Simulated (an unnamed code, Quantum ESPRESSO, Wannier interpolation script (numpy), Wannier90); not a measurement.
# MnHg: anisotropy of the anomalous Hall effect, part 2 of 2

The moments of MnHg are set along different axes. Does the Hall vector follow them, and does its size change?

unnamed code; PBE, plane waves, spinors with spin–orbit coupling; Wannier interpolation.

So far. Step 4 (Berry-phase sums): On the meshes from coarse to fine the spin Hall component z:xy at 300 K reads 81, 106 and 102 (hbar/e) S/cm. The last step changes it by about 4 %. Step 5 (Self-consistent run, the unnamed code): The run ends ferromagnetic, in the typed pattern.

## 7. Interpolation on dense meshes

Level of this step: Wannier interpolation of PBE plane-wave DFT on spinors with spin-orbit coupling, norm-conserving fully relativistic potentials; rigid bands, intrinsic parts; majority spin along the axis (Wannier interpolation script (numpy)).

The script again builds its own model from the overlaps and sums it.

berry.in reads:

```
seed = w
model = projections
fermi_energy = 16.37088
temperature = 300
threads = 2
electrons = 19
moments = 2.112 2.112 2.112  0.012 0.012 0.012
meshes = 16 16 16  36 36 36  56 56 56
reduce_mesh = true
outer_window = 6.48 52.15
frozen_window = 6.48 19.37
subspace_iterations = 15
spread_steps = 150
start = atomic
l_leaves_out = 2 5  # p shells of the metals
broadening = 0.05
plane = -0.0 -0.5 -0.5  0 1 0  0 0 1
plane_points = 61
node_window = 0.2
node_mesh = 14
tight_binding_limit = true
bands_file = bands.tsv
path = 0 0 0  0 0.5 0  0.5 0.5 0  0 0 0  0.5 0.5 0.5  0 0.5 0
check_window = 1.5
```

On the command line:

```console
$ python berry.py berry.in
```

What it wrote:

```text
Wannier interpolation of Berry-phase quantities

 bands 92, functions 36, k-points 64 (4 4 4), neighbours 6
 states in the outer window: 64 to 75; frozen: 22 to 26
 subspace: Omega_I = 25.6986 A^2 after 15 iterations; least singular value of the projections 1.20e-01; spread descent 150 steps; share on the trial orbitals 0.9879
 total spread 31.8295 A^2
   n      centre (A)                     spread (A^2)
   1    1.6563    0.9718    1.6556     1.0220
   2    1.6740    0.9481    1.6595     1.0373
   3    1.6556    1.6563    2.3366     1.0185
   4    1.6591    1.6551    0.9390     1.0408
   5    0.9770    1.6588    1.6564     1.0181
   6    0.9417    1.6418    1.6570     1.0418
[...]
sums are averaged over 12 operations of the point group (6 with time reversal)
 Fermi level of the model for 19 electrons at 300 K: 16.2969 eV (-74 meV from the typed one)

 bands on the path within 1.5 eV of the Fermi level: miss against the run's own, r.m.s. 21.4 meV, largest 144 meV (674 levels)
 model ready after 16 s

 anomalous Hall conductivity at the Fermi level (S/cm)
   mesh            T = 0: yz          zx          xy    |  T: yz          zx          xy       seconds   points summed
   16   16   16        -80.3       -80.3       -80.3  |       -87.4       -87.4       -87.4       4.9      4096
   36   36   36       -178.0      -178.0      -178.0  |      -108.5      -108.5      -108.5       6.5      5440
   56   56   56        -85.1       -85.1       -85.1  |       -93.9       -93.9       -93.9      21.7     18432
 mesh 16 16 16: spin Hall z:xy x:yz y:zx     -44.2     -44.2     -44.2; orbital     957.0     957.0     957.0; Nernst  -0.262  -0.262  -0.262
 mesh 36 36 36: spin Hall z:xy x:yz y:zx     -38.8     -38.8     -38.8; orbital     966.5     966.5     966.5; Nernst  -0.071  -0.071  -0.071
 mesh 56 56 56: spin Hall z:xy x:yz y:zx     -33.9     -33.9     -33.9; orbital     972.2     972.2     972.2; Nernst  -0.101  -0.101  -0.101
 without the off-diagonal position elements, mesh 36 36 36, at T:      -103.6      -103.6      -103.6
 largest part removed by the averaging on the shifted mesh 16 16 16 (noise of model and mesh): ahc 22, shc 101, ohc 20

 at the Fermi level, T = 300 K: states below 19.002, density of states 1.190 /eV a cell
 anomalous Nernst conductivity yz zx xy (A/(m K)):    -0.101    -0.101    -0.101
 plasma energies xx yy zz (eV):    5.913    5.913    5.913
 spin moment of the model (muB):    2.332    2.332    2.332
 orbital moment about the atoms (muB):   0.0064   0.0064   0.0064
 spin Hall conductivity ((hbar/e) S/cm); rows current, columns field
   x         0.0       63.0      -63.0
           -47.0      -52.7      -33.9
            47.0       33.9       52.7
   y        52.7       47.0       33.9
           -63.0        0.0       63.0
           -33.9      -47.0      -52.7
   z       -52.7      -33.9      -47.0
            33.9       52.7       47.0
            63.0      -63.0        0.0
 orbital (atom-centred) Hall conductivity ((hbar/e) S/cm); rows current, columns field
   x         0.0        9.0       -9.0
            -8.3       -8.3      972.2
             8.3     -972.2        8.3
   y         8.3        8.3     -972.2
            -9.0        0.0        9.0
           972.2       -8.3       -8.3
   z        -8.3      972.2       -8.3
          -972.2        8.3        8.3
             9.0       -9.0        0.0
[...]
curvature map on 61 x 61 points: largest |Omega| x y z (A^2)       14.3       53.3       42.1

 touching points of neighbouring bands within 0.2 eV: 8 found (3 s; the search isn't exhaustive)
    k (fractional)              lower band  E-EF (eV)  Chern number
  -0.2120   0.1699  -0.2108       18       0.052 line or unresolved
   0.1904  -0.1732   0.1857       18       0.139       +1
   0.0109  -0.2627   0.0091       19       0.198       -1
  -0.2628   0.0127   0.0150       19       0.198       -1
   0.0108   0.0121  -0.2627       19       0.198       -1
   0.2628  -0.0132  -0.0148       19       0.198       +1
  -0.0106   0.2627  -0.0093       19       0.198 line or unresolved
  -0.0113  -0.0129   0.2628       19       0.198       +1

 done after 60 s
```

Wall time 60 s (2 threads of Arm Neoverse V2, shared host); peak memory 0.35 GiB.

Counting electrons on the dense mesh moves the Fermi energy by -74 meV from the typed one; the mesh and smearing of the self-consistent run and the miss of the model all enter. All sums of the script use the moved value.

The model follows the run's bands within 1.5 eV of the Fermi energy to 21 meV r.m.s. and 144 meV at worst, inside the 50 and 400 meV that were set as limits.

On the meshes from coarse to fine the Hall conductivity along the spin axis at 300 K reads -151, -188 and -163 S/cm. The last step changes it by about 16 %, so the sum is not converged.

T = 300 K, mesh [56, 56, 56]. Table of anomalous Hall conductivity, yz = zx = xy by shift of the Fermi energy, zero at the neutral filling:

```csv
shift of the Fermi energy (eV),"anomalous Hall conductivity, yz = zx = xy (S/cm)"
-1.50,117
-1.35,46.3
-1.20,-16.2
-1.05,-161
-0.95,-227
-0.80,-357
-0.65,-283
-0.50,-244
-0.35,-217
-0.20,-151
-0.05,-106
0.00,-93.9
0.05,-90.3
0.20,-134
0.35,-82.6
0.50,-236
0.65,-183
0.80,118
0.95,81.3
1.05,-46.2
1.20,-66.7
1.35,-117
1.50,210
```

## 8. The runs together

```csv
run,Hall conductivity along the spin axis (S/cm),"miss along the path near the Fermi energy, r.m.s. (eV)",Hall vector (S/cm)
"spin along (0.00, 0.00, 1.00)",8,0.0209,"(0, 0, 8)"
"spin along (0.58, 0.58, 0.58)",-163,0.0214,"(-94, -94, -94)"
```

## 9. Summary of results

```json
{
 "Hall conductivity along the spin axis, spin along (0.00, 0.00, 1.00)": "8 S/cm, in doubt",
 "Hall conductivity along the spin axis, spin along (0.58, 0.58, 0.58)": "-163 S/cm, in doubt"
}
```

What this shows: The part along the spin axis is 8 and -163 S/cm for the axes in turn, a spread of 105 % of the largest, against a last mesh step of up to 25 S/cm. In doubt for spin along (0.00, 0.00, 1.00): the Hall value (the coarsest mesh lies far off, so two meshes alone agree). In doubt for spin along (0.58, 0.58, 0.58): the Hall value (not converged in the mesh). The key l_leaves_out is set in some of the runs alone, so the orbital Hall values in their logs rest on different operators. The free energies of the axes agree within 0.05 meV a cell, too close to name an easy axis. Only the intrinsic part is computed; wherever there are carriers, scattering adds side-jump and skew parts of either sign. The typed magnetic state was kept; it was not shown to be the lowest, and a real sample may order otherwise.

[Logs and program files are shortened in this print: banners, set-up blocks, solver, clock and traceback lines can be left out without a mark of their own.]

[Logs are printed without paths, hosts, clocks, repeated set-up lines and the standing remarks that a program may print on its own settings, such as how far it seeks lower states.]

[Hosts, paths, dates, database ids (printed as entryN), source tags and the programs' standing remarks are cut or masked in the printed files.]

[Where a cell is said to come from a database of computed structures, the database is the Materials Project.]

[Lattice constants of own cells that a recipe calls measured were typed without a cited source.]

[This study's Quantum ESPRESSO runs used version 7.5.]
